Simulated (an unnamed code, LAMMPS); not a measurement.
# Which site? K in place of Na in glassy 63SiO2-14B2O3-11Na2O-11CaO (mol %) (111 atoms)

Aim: make K in place of Na at several sites of glassy 63SiO2-14B2O3-11Na2O-11CaO (mol %) (111 atoms), relax each, and compare their energies.

Method: Kohn-Sham DFT, LDA, PAW (set soft_2), plane waves, in the unnamed code.

### Step 1. The starting structure

The cell holds 111 atoms: 22 Si, 10 B, 8 Na, 4 Ca and 67 O. Its edges and angles: a = 11.336 Å, b = 11.336 Å, c = 11.336 Å, α = 90.0°, β = 90.0°, γ = 90.0°. 111 atoms (22 Si, 10 B, 8 Na, 4 Ca, 67 O) placed at random at 2.33 g/cm³, melted at 3000 K for 20 ps at fixed volume with the Buckingham and Coulomb pair potential of Guillot and Sator (Geochim. Cosmochim. Acta 71, 1249 (2007)) with the boron terms of Wang et al. (J. Non-Cryst. Solids 498, 294 (2018)). Quenched from 3000 K to 300 K at 1000 K/ps and fixed volume, held 10 ps at zero pressure.

What the set-up can't give: The quench rate of 1000 K/ps is many orders above laboratory rates, so the cell is likely richer in defects and strain than a real sample. The starting topology of bonds comes from the classical model, and needn't be the one that DFT or experiment would give. Only the Γ point is sampled, in a cell whose shortest periodic width is 11 Å.

### Step 2. Single point at the start

The forces at the start show how far the geometry lies from a minimum of this functional.

The input, input.yaml:

```yaml
crystal:
  lattice:
    - [11.33623, 0.0, 0.0]
    - [0.0, 11.33623, 0.0]
    - [0.0, 0.0, 11.33623]
  atoms:
    - { symbol: Si, position: [0.29787, 0.39749, 0.9222] }
    - { symbol: Si, position: [0.70859, 0.13182, 0.55015] }
    - { symbol: Si, position: [0.12987, 0.79305, 0.31316] }
    - { symbol: Si, position: [0.07361, 0.65885, 0.65193] }
    - { symbol: Si, position: [0.44435, 0.90336, 0.90175] }
    - { symbol: Si, position: [0.80082, 0.79489, 0.29341] }
    - { symbol: Si, position: [0.49877, 0.95551, 0.63717] }
    - { symbol: Si, position: [0.82864, 0.00475, 0.13563] }
    - { symbol: Si, position: [0.44405, 0.05058, 0.23152] }
    - { symbol: Si, position: [0.31126, 0.36128, 0.388] }
    - { symbol: Si, position: [0.55671, 0.63112, 0.66316] }
    - { symbol: Si, position: [0.95819, 0.88767, 0.93707] }
    - { symbol: Si, position: [0.12714, 0.24735, 0.79268] }
    - { symbol: Si, position: [0.05521, 0.01393, 0.43171] }
    - { symbol: Si, position: [0.87573, 0.65418, 0.07922] }
    - { symbol: Si, position: [0.1849, 0.65254, 0.88403] }
    - { symbol: Si, position: [0.68695, 0.41867, 0.77152] }
    - { symbol: Si, position: [0.31835, 0.52673, 0.18099] }
    - { symbol: Si, position: [0.6504, 0.51105, 0.01909] }
    - { symbol: Si, position: [0.23942, 0.03623, 0.63688] }
    - { symbol: Si, position: [0.08736, 0.40396, 0.55134] }
    - { symbol: Si, position: [0.57969, 0.76154, 0.44314] }
    - { symbol: B, position: [0.46157, 0.67877, 0.03657] }
    - { symbol: B, position: [0.21152, 0.89196, 0.84559] }
    - { symbol: B, position: [0.10019, 0.62766, 0.13787] }
    - { symbol: B, position: [0.51193, 0.20828, 0.428] }
    - { symbol: B, position: [0.21763, 0.18482, 0.21418] }
    - { symbol: B, position: [0.96954, 0.78131, 0.49253] }
    - { symbol: B, position: [0.31996, 0.72658, 0.61074] }
    - { symbol: B, position: [0.62043, 0.03909, 0.03362] }
    - { symbol: B, position: [0.38602, 0.7984, 0.30608] }
    - { symbol: B, position: [0.84626, 0.1015, 0.33965] }
    - { symbol: Na, position: [0.56421, 0.19984, 0.83917] }
    - { symbol: Na, position: [0.93806, 0.25092, 0.02882] }
    - { symbol: Na, position: [0.44648, 0.31535, 0.67215] }
    - { symbol: Na, position: [0.57744, 0.50812, 0.34474] }
    - { symbol: Na, position: [0.61377, 0.25492, 0.15815] }
    - { symbol: Na, position: [0.79648, 0.89485, 0.62146] }
    - { symbol: Na, position: [0.81247, 0.53467, 0.51244] }
    - { symbol: Na, position: [0.9883, 0.41747, 0.27403] }
    - { symbol: Ca, position: [0.16436, 0.97785, 0.0954] }
    - { symbol: Ca, position: [0.80531, 0.1051, 0.82737] }
    - { symbol: Ca, position: [0.90025, 0.31665, 0.67775] }
    - { symbol: Ca, position: [0.83474, 0.69351, 0.80941] }
    - { symbol: O, position: [0.83473, 0.12968, 0.62004] }
    - { symbol: O, position: [0.66088, 0.41338, 0.91396] }
    - { symbol: O, position: [0.99877, 0.2042, 0.83234] }
    - { symbol: O, position: [0.53212, 0.07493, 0.12454] }
    - { symbol: O, position: [0.31533, 0.43928, 0.06285] }
    - { symbol: O, position: [0.86935, 0.75264, 0.41303] }
    - { symbol: O, position: [0.6485, 0.71889, 0.73707] }
    - { symbol: O, position: [0.16147, 0.05082, 0.51674] }
    - { symbol: O, position: [0.31459, 0.11189, 0.19219] }
    - { symbol: O, position: [0.11755, 0.34321, 0.67991] }
    - { symbol: O, position: [0.97595, 0.90961, 0.49114] }
    - { symbol: O, position: [0.21566, 0.67096, 0.63801] }
    - { symbol: O, position: [0.76061, 0.07229, 0.42562] }
    - { symbol: O, position: [0.19133, 0.30527, 0.90062] }
    - { symbol: O, position: [0.66505, 0.80838, 0.33752] }
    - { symbol: O, position: [0.45855, 0.72262, 0.36695] }
    - { symbol: O, position: [0.12538, 0.93952, 0.31031] }
    - { symbol: O, position: [0.20486, 0.93343, 0.72969] }
    - { symbol: O, position: [0.8132, 0.12131, 0.22236] }
    - { symbol: O, position: [0.70045, 0.13507, 0.00122] }
    - { symbol: O, position: [0.07146, 0.74012, 0.1922] }
    - { symbol: O, position: [0.62078, 0.64705, 0.52162] }
    - { symbol: O, position: [0.98339, 0.56913, 0.12204] }
    - { symbol: O, position: [0.17914, 0.55543, 0.20762] }
    - { symbol: O, position: [0.1178, 0.17852, 0.1428] }
    - { symbol: O, position: [0.09815, 0.8977, 0.90775] }
    - { symbol: O, position: [0.26723, 0.76682, 0.29088] }
    - { symbol: O, position: [0.2108, 0.41173, 0.47894] }
    - { symbol: O, position: [0.55403, 0.99313, 0.93486] }
    - { symbol: O, position: [0.8666, 0.91247, 0.2413] }
    - { symbol: O, position: [0.03784, 0.5347, 0.5861] }
    - { symbol: O, position: [0.77945, 0.58368, 0.00028] }
    - { symbol: O, position: [0.69109, 0.28882, 0.71111] }
    - { symbol: O, position: [0.81379, 0.48428, 0.7455] }
    [... 27 atom lines left out ...]
    - { symbol: O, position: [0.55422, 0.86781, 0.5331] }
    - { symbol: O, position: [0.96364, 0.10292, 0.3725] }
    - { symbol: O, position: [0.08057, 0.73726, 0.43023] }
    - { symbol: O, position: [0.62639, 0.04599, 0.63879] }
    - { symbol: O, position: [0.30686, 0.96046, 0.91496] }
    - { symbol: O, position: [0.39606, 0.6365, 0.1283] }
kpoints:
  mp_grid: { grid: [1, 1, 1] }
hamiltonian:
  xc: lda
scf:
  occupations: { method: fixed }
output:
  forces: true
```

Started as:

```bash
$ dft run input.yaml --threads 4 --pin off --max-ram 8192MiB --backend cpu --events-out ev --progress --plain --runs-dir out
```

Numbers of over 12 decimals in the logs are rounded to 6 here.

Output:

```text
[...]
Pseudopotentials: kind: paw
Pseudopotential: Si, paw, valence charge 4, recommended cutoff 420 eV (normal), Si.paw
Pseudopotential: B, paw, valence charge 3, recommended cutoff 420 eV (normal), B.paw
Pseudopotential: Na, paw, valence charge 9, recommended cutoff 420 eV (normal), Na.paw
Pseudopotential: Ca, paw, valence charge 10, recommended cutoff 420 eV (normal), Ca.paw
Pseudopotential: O, paw, valence charge 6, recommended cutoff 420 eV (normal), O.paw
[... 3 lines on functional and potentials left out ...]
Crystal: 111 atoms, lattice volume = 1456.820 Å³
Basis set: ecut = 420 eV, 28425 PW (Γ)
Bands: 427, of which v1, the nominal top of the filled ones, is band 316 counted from 1 (315 counted from 0)
Symmetry: 1 space group operations
Space group: P1 (ITA 1), of the structure as read, at distance tolerance 1.1e-4 Å
k-points: 1
[... 16 lines on functional and potentials left out ...]
Initial density: superposition of atomic densities (neutral atoms: chi_scale 0, normalization atom), corrected by the library's trained network
Initial wavefunctions: pseudopotential atomic-orbital guess
[...]
SCF iter   1: F=—  HF=-71026.621704 eV  |F-HF|=—  |Δ(HF+E_count)|=         —  Δρ=1.34e-2  dr2=2.47e0  ethr=1.77e-3  ⟨swp⟩=5.0  Hψ=1427  notcnv=0  defer=109
preconditioner: auto → Resta (q_TF=auto, 2.374 Å⁻¹)  ε∞=3.0  [insulator: Δε(μ)=1.393 eV  Ē_g=16.891 eV  n_scr=340 (ndim 8)  ℏωp=24.0 eV  f_vac=0.165  ε∞_Penn≈3.0]
SCF iter   2: F=—  HF=-71025.926844 eV  |F-HF|=—  |Δ(HF+E_count)|=   6.95e-1  Δρ=4.16e-3  dr2=1.59e-1  ethr=3.91e-4  ⟨swp⟩=2.0  Hψ=641  notcnv=0  defer=109
SCF iter   3: F=—  HF=-71025.886618 eV  |F-HF|=—  |Δ(HF+E_count)|=   4.02e-2  Δρ=1.79e-3  dr2=5.26e-2  ethr=2.52e-5  ⟨swp⟩=3.0  Hψ=534  notcnv=0  defer=96
automatic band count: iteration 3 solves 414 bands in place of 427: the levels show a gap, and the empty bands left out lie too high to hold charge; the band table lists the bands solved (type scf.n_extra_bands for more)
SCF iter   4: F=—  HF=-71025.873360 eV  |F-HF|=—  |Δ(HF+E_count)|=   1.33e-2  Δρ=9.64e-4  dr2=1.29e-2  ethr=8.32e-6  ⟨swp⟩=3.0  Hψ=535  notcnv=0  defer=96
SCF iter   5: F=—  HF=-71025.870767 eV  |F-HF|=—  |Δ(HF+E_count)|=   2.59e-3  Δρ=2.41e-4  dr2=1.12e-3  ethr=2.04e-6  ⟨swp⟩=2.0  Hψ=635  notcnv=0  defer=96
[...]
SCF iter  10: F=—  HF=-71025.868264 eV  |F-HF|=—  |Δ(HF+E_count)|=   1.03e-7  Δρ=3.49e-6  dr2=2.45e-7  ethr=3.57e-10  ⟨swp⟩=3.0  Hψ=543  notcnv=0  defer=95
SCF iter  11: F=-71025.868265 eV  HF=-71025.868265 eV  |F-HF|=4.31e-9  |Δ(HF+E_count)|=   1.02e-7  Δρ=1.73e-6  dr2=5.12e-8  ethr=1.58e-11  ⟨swp⟩=5.0  Hψ=1254  notcnv=0
SCF 1 converged in 11 iterations: F = -71025.868265 eV  dr2 = 5.12e-8
[...]
SCF converged after 11 iterations
Free energy (F): -71025.868265 eV
Harris-Foulkes:  -71025.868265 eV  (|F-HF|=4.31e-9)
Internal energy: -71025.868265 eV  (E = F + TS)
E sigma→0 (E₀):  -71025.868265 eV
Fermi energy:    5.001340 eV
--- Per-component energies (eV) ---
[...]
Σ components = -71025.868265   (vs F -71025.868265, Δ=0.00e0)
--- Forces (eV/Å), atoms counted from 1 ---
  atom   1  Si     1.66824380     2.79389960    -0.01230484
  atom   2  Si     1.75909032    -1.87328833     0.40966175
  atom   3  Si     1.13697856    -0.14935470    -0.79462257
  atom   4  Si     3.51342273    -2.08918687     1.32097960
[...]
atom 111  O     -0.27195750     0.35043967     1.15392803
  max |Σ_I F_I| component: 1.67e-4 eV/Å
```

It took 16 s on 4 threads of Arm Neoverse V2, shared host; peak memory 1.5 GiB.

The column dr2 measures how far the density is from self-consistency, as an energy; F and HF (Harris–Foulkes) agree once it is small.

The r.m.s. force at the start is 1.1 eV/Å.

### Step 3. Relaxation

With the cell held, the atoms are moved downhill towards a nearby minimum.

The input, input.yaml:

```yaml
crystal:
  lattice:
    - [11.33623, 0.0, 0.0]
    - [0.0, 11.33623, 0.0]
    - [0.0, 0.0, 11.33623]
  atoms:
    [... the 111 atom lines of step 2 ...]
kpoints:
  mp_grid: { grid: [1, 1, 1] }
hamiltonian:
  xc: lda
scf:
  occupations: { method: fixed }
output:
  forces: true
relax:
  f_tol: 0.05
  max_steps: 120
```

Output:

```text
[...]
Crystal: 111 atoms, lattice volume = 1456.820 Å³
Basis set: ecut = 420 eV, 28425 PW (Γ)
Bands: 427, of which v1, the nominal top of the filled ones, is band 316 counted from 1 (315 counted from 0)
Symmetry: 1 space group operations
[...]
k-points: 1
[...]
SCF iter   1: F=—  HF=-71026.621704 eV  |F-HF|=—  |Δ(HF+E_count)|=         —  Δρ=1.34e-2  dr2=2.47e0  ethr=1.77e-3  ⟨swp⟩=5.0  Hψ=1427  notcnv=0  defer=109
[...]
SCF iter   7: F=-71025.868243 eV  HF=-71025.868258 eV  |F-HF|=1.50e-5  |Δ(HF+E_count)|=   5.81e-6  Δρ=5.64e-5  dr2=4.88e-5  ethr=9.89e-9  ⟨swp⟩=3.0  Hψ=1289  notcnv=0
SCF 1 converged in 7 iterations: F = -71025.868243 eV  dr2 = 4.88e-5
[...]
relax step   1: F+E_penalty+E_count = -71025.86824299 eV  Δ(F+E_penalty+E_count) = +0.000e0 eV  max|allowed force component| = 3.832e0 eV/Å  Δτ_max = 0.0000 Å  (7 SCF iters, dr2 threshold 6.25e-5 eV, accepted)
[... from here on, the SCF cycles and remarks between the steps are left out ...]
relax step   2: F+E_penalty+E_count = -71030.53445548 eV  Δ(F+E_penalty+E_count) = -4.666e0 eV  max|allowed force component| = 2.530e0 eV/Å  Δτ_max = 0.1991 Å  (7 SCF iters, dr2 threshold 1.00e-4 eV, accepted)
relax step   3: F+E_penalty+E_count = -71033.56961116 eV  Δ(F+E_penalty+E_count) = -3.035e0 eV  max|allowed force component| = 9.594e-1 eV/Å  Δτ_max = 0.1984 Å  (7 SCF iters, dr2 threshold 1.00e-4 eV, accepted)
relax step   4: F+E_penalty+E_count = -71034.70094785 eV  Δ(F+E_penalty+E_count) = -1.131e0 eV  max|allowed force component| = 1.053e0 eV/Å  Δτ_max = 0.1994 Å  (7 SCF iters, dr2 threshold 1.00e-4 eV, accepted)
relax step   5: F+E_penalty+E_count = -71035.48379548 eV  Δ(F+E_penalty+E_count) = -7.828e-1 eV  max|allowed force component| = 1.184e0 eV/Å  Δτ_max = 0.1943 Å  (7 SCF iters, dr2 threshold 1.00e-4 eV, accepted)
relax step   6: F+E_penalty+E_count = -71036.18943157 eV  Δ(F+E_penalty+E_count) = -7.056e-1 eV  max|allowed force component| = 7.137e-1 eV/Å  Δτ_max = 0.1949 Å  (7 SCF iters, dr2 threshold 1.00e-4 eV, accepted)
relax step   7: F+E_penalty+E_count = -71036.50560259 eV  Δ(F+E_penalty+E_count) = -3.162e-1 eV  max|allowed force component| = 1.204e0 eV/Å  Δτ_max = 0.1961 Å  (7 SCF iters, dr2 threshold 1.00e-4 eV, accepted)
relax step   8: F+E_penalty+E_count = -71036.83415010 eV  Δ(F+E_penalty+E_count) = -3.285e-1 eV  max|allowed force component| = 4.142e-1 eV/Å  Δτ_max = 0.2000 Å  (7 SCF iters, dr2 threshold 1.00e-4 eV, accepted)
relax step   9: F+E_penalty+E_count = -71036.99578991 eV  Δ(F+E_penalty+E_count) = -1.616e-1 eV  max|allowed force component| = 3.658e-1 eV/Å  Δτ_max = 0.1435 Å  (7 SCF iters, dr2 threshold 2.03e-5 eV, accepted)
relax step  10: F+E_penalty+E_count = -71037.08912766 eV  Δ(F+E_penalty+E_count) = -9.334e-2 eV  max|allowed force component| = 3.388e-1 eV/Å  Δτ_max = 0.1209 Å  (7 SCF iters, dr2 threshold 1.58e-5 eV, accepted)
relax step  11: F+E_penalty+E_count = -71037.22780600 eV  Δ(F+E_penalty+E_count) = -1.387e-1 eV  max|allowed force component| = 1.911e-1 eV/Å  Δτ_max = 0.2000 Å  (6 SCF iters, dr2 threshold 8.95e-5 eV, accepted)
relax step  12: F+E_penalty+E_count = -71037.30914633 eV  Δ(F+E_penalty+E_count) = -8.134e-2 eV  max|allowed force component| = 3.377e-1 eV/Å  Δτ_max = 0.1947 Å  (7 SCF iters, dr2 threshold 1.16e-5 eV, accepted)
relax step  13: F+E_penalty+E_count = -71037.35040133 eV  Δ(F+E_penalty+E_count) = -4.125e-2 eV  max|allowed force component| = 1.811e-1 eV/Å  Δτ_max = 0.1942 Å  (6 SCF iters, dr2 threshold 3.63e-5 eV, accepted)
relax step  14: F+E_penalty+E_count = -71037.38849539 eV  Δ(F+E_penalty+E_count) = -3.809e-2 eV  max|allowed force component| = 1.861e-1 eV/Å  Δτ_max = 0.1961 Å  (7 SCF iters, dr2 threshold 9.43e-6 eV, accepted)
relax step  15: F+E_penalty+E_count = -71037.42919071 eV  Δ(F+E_penalty+E_count) = -4.070e-2 eV  max|allowed force component| = 1.676e-1 eV/Å  Δτ_max = 0.1952 Å  (7 SCF iters, dr2 threshold 9.96e-6 eV, accepted)
relax step  16: F+E_penalty+E_count = -71037.46980461 eV  Δ(F+E_penalty+E_count) = -4.061e-2 eV  max|allowed force component| = 1.855e-1 eV/Å  Δτ_max = 0.1951 Å  (6 SCF iters, dr2 threshold 2.28e-5 eV, accepted)
relax step  17: F+E_penalty+E_count = -71037.49559147 eV  Δ(F+E_penalty+E_count) = -2.579e-2 eV  max|allowed force component| = 2.328e-1 eV/Å  Δτ_max = 0.1951 Å  (6 SCF iters, dr2 threshold 2.79e-5 eV, accepted)
relax step  18: F+E_penalty+E_count = -71037.47950619 eV  Δ(F+E_penalty+E_count) = +1.609e-2 eV  max|allowed force component| = 4.545e-1 eV/Å  Δτ_max = 0.2000 Å  (7 SCF iters, dr2 threshold 5.42e-5 eV, rejected (line search))
relax step  19: F+E_penalty+E_count = -71037.53992444 eV  Δ(F+E_penalty+E_count) = -4.433e-2 eV  max|allowed force component| = 1.502e-1 eV/Å  Δτ_max = 0.0975 Å  (10 SCF iters, accepted)
relax step  20: F+E_penalty+E_count = -71037.57244268 eV  Δ(F+E_penalty+E_count) = -3.252e-2 eV  max|allowed force component| = 1.377e-1 eV/Å  Δτ_max = 0.1000 Å  (7 SCF iters, dr2 threshold 9.39e-6 eV, accepted)
relax step  21: F+E_penalty+E_count = -71037.57926886 eV  Δ(F+E_penalty+E_count) = -6.826e-3 eV  max|allowed force component| = 1.502e-1 eV/Å  Δτ_max = 0.0696 Å  (7 SCF iters, dr2 threshold 7.89e-6 eV, accepted)
relax step  22: F+E_penalty+E_count = -71037.33746056 eV  Δ(F+E_penalty+E_count) = +2.418e-1 eV  max|allowed force component| = 8.902e-1 eV/Å  Δτ_max = 0.2000 Å  (7 SCF iters, dr2 threshold 1.90e-5 eV, rejected (line search))
relax step  23: F+E_penalty+E_count = -71037.59845749 eV  Δ(F+E_penalty+E_count) = -1.919e-2 eV  max|allowed force component| = 7.826e-2 eV/Å  Δτ_max = 0.1000 Å  (10 SCF iters, accepted)
relax step  24: F+E_penalty+E_count = -71037.59231580 eV  Δ(F+E_penalty+E_count) = +6.142e-3 eV  max|allowed force component| = 2.171e-1 eV/Å  Δτ_max = 0.0628 Å  (9 SCF iters, rejected (line search))
relax step  25: F+E_penalty+E_count = -71037.60585118 eV  Δ(F+E_penalty+E_count) = -7.394e-3 eV  max|allowed force component| = 4.139e-2 eV/Å  Δτ_max = 0.0299 Å  (9 SCF iters, accepted)
SCF converged after 9 iterations
Free energy (F): -71037.605851 eV
[...]
Internal energy: -71037.605851 eV  (E = F + TS)
E sigma→0 (E₀):  -71037.605851 eV
Fermi energy:    3.204179 eV
[...]
--- Forces (eV/Å), atoms counted from 1 ---
  atom   1  Si    -0.01999650     0.01210433    -0.00218302
  atom   2  Si    -0.03375003    -0.00444593    -0.01184925
  atom   3  Si    -0.00670523     0.01881453     0.00165838
  atom   4  Si     0.00855849     0.00449089    -0.00186268
  atom   5  Si     0.01726523     0.00739774    -0.01137404
  atom   6  Si     0.00684150    -0.01104412    -0.00034849
  atom   7  Si     0.00459646     0.00740540    -0.00306112
  atom   8  Si    -0.00151466    -0.00775818    -0.00101064
  atom   9  Si     0.01619724     0.00575682     0.00364379
  atom  10  Si     0.01204497     0.01237443    -0.00724516
  atom  11  Si    -0.00206817    -0.00715703    -0.00658761
  atom  12  Si     0.00669095    -0.02446164     0.02016627
  atom  13  Si    -0.00773883     0.00558658    -0.00733919
  atom  14  Si     0.01299127    -0.00859198    -0.01155294
[...]
atom 110  O     -0.01596279     0.00653108     0.00352668
  atom 111  O      0.00853347     0.00117632    -0.00242710
  max |Σ_I F_I| component: 1.22e-4 eV/Å
--- Relaxed structure (25 steps of the walk, 22 accepted, 0 SCFs on fresh bases) ---
  F+E_penalty+E_count = -71037.60585118 eV   max|allowed force component| = 4.139e-2 eV/Å
  atoms:
    - { symbol: Si, position: [0.280711, 0.400705, 0.907665] }
    - { symbol: Si, position: [0.668932, 0.109535, 0.545960] }
    - { symbol: Si, position: [0.159386, 0.819882, 0.303225] }
    - { symbol: Si, position: [0.097265, 0.646107, 0.635466] }
[...]
- { symbol: O, position: [0.404084, 0.613250, 0.112744] }
```

It took 4.7 min on 4 threads; peak memory 1.5 GiB.

The relaxation converged after 25 steps, 11.7 eV below its start, with a largest force component of 0.041 eV/Å.

(Part 1 of 3 ends here.)

[Logs are printed without paths, hosts, clocks, repeated set-up lines and the standing remarks that a program may print on its own settings, such as how far it seeks lower states.]

[Hosts, paths, dates, database ids (printed as entryN), source tags and the programs' standing remarks are cut or masked in the printed files.]
